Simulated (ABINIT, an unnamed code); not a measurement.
Two runs on H4C (I-43m).

```
H C
1.0
    -2.47892    2.47892    2.47892
     2.47892   -2.47892    2.47892
     2.47892    2.47892   -2.47892
H C
4 1
Direct
  0.00000 0.00000 0.74631
  0.74631 0.00000 0.00000
  0.00000 0.74631 0.00000
  0.25369 0.25369 0.25369
  0.00000 0.00000 0.00000
```

The cell and positions are those that the Materials Project relaxed with its own functionals (PBE, PBE+U or r2SCAN), kept fixed.

The first (ABINIT, G0W0 on LDA, norm-conserving files, 4×4×4 mesh, 44 bands, screening to 114.3 eV, Godby-Needs plasmon pole) moved the gap on the mesh from 7.29 eV to 11.67 eV.

Q: What gap does the second give (unnamed code, G0W0 on LDA, PAW, 4×4×4 mesh, 44 bands, screening to 114.29 eV, contour deformation)?

11.59 eV, that is −0.08 eV from the first. These two treatments agree here; that need not hold for other pole counts or grids.

In the G0W0 run levels were corrected at 1 k point alone, so a gap called «on the mesh» is the least over those, and an edge elsewhere would be missed.

Measured cost of this study's runs, whether or not they are used above (LDA, H4C, 5 atoms), all on 1 thread of Arm Neoverse V2, shared host:

| program | run | k-mesh | cutoff | bands | empty bands | screening cutoff | frequencies | wall time |
| --- | --- | --- | --- | --- | --- | --- | --- | --- |
| unnamed code | G0W0 | 4×4×4 | 420 eV | – | 40 | 114.3 eV | contour deformation | 3.6 s |

Each time is that of one step. Some steps read the files of earlier runs, which need not all be listed here.

[Paths, hosts, dates, memory and timing lines, banners, echoed tables and standing remarks are left out of the program output.]

[Logs are printed without paths, hosts, clocks, repeated set-up lines and the standing remarks that a program may print on its own settings, such as how far it seeks lower states.]

[Runs of the session that timed out or met a known fault of the program may be left out.]

[Hosts, paths, dates, database ids (printed as entryN), source tags and the programs' standing remarks are cut or masked in the printed files.]

[G0W0 gaps are taken among the corrected bands and points alone; a level outside them can change the order at an edge.]

[Where the unnamed code stands beside ABINIT at settings called matched, ABINIT's density can come from a denser mesh and the files from another edition; pairs whose starting gaps differed by over 0.03 eV were left out, so agreement reads better than it is.]
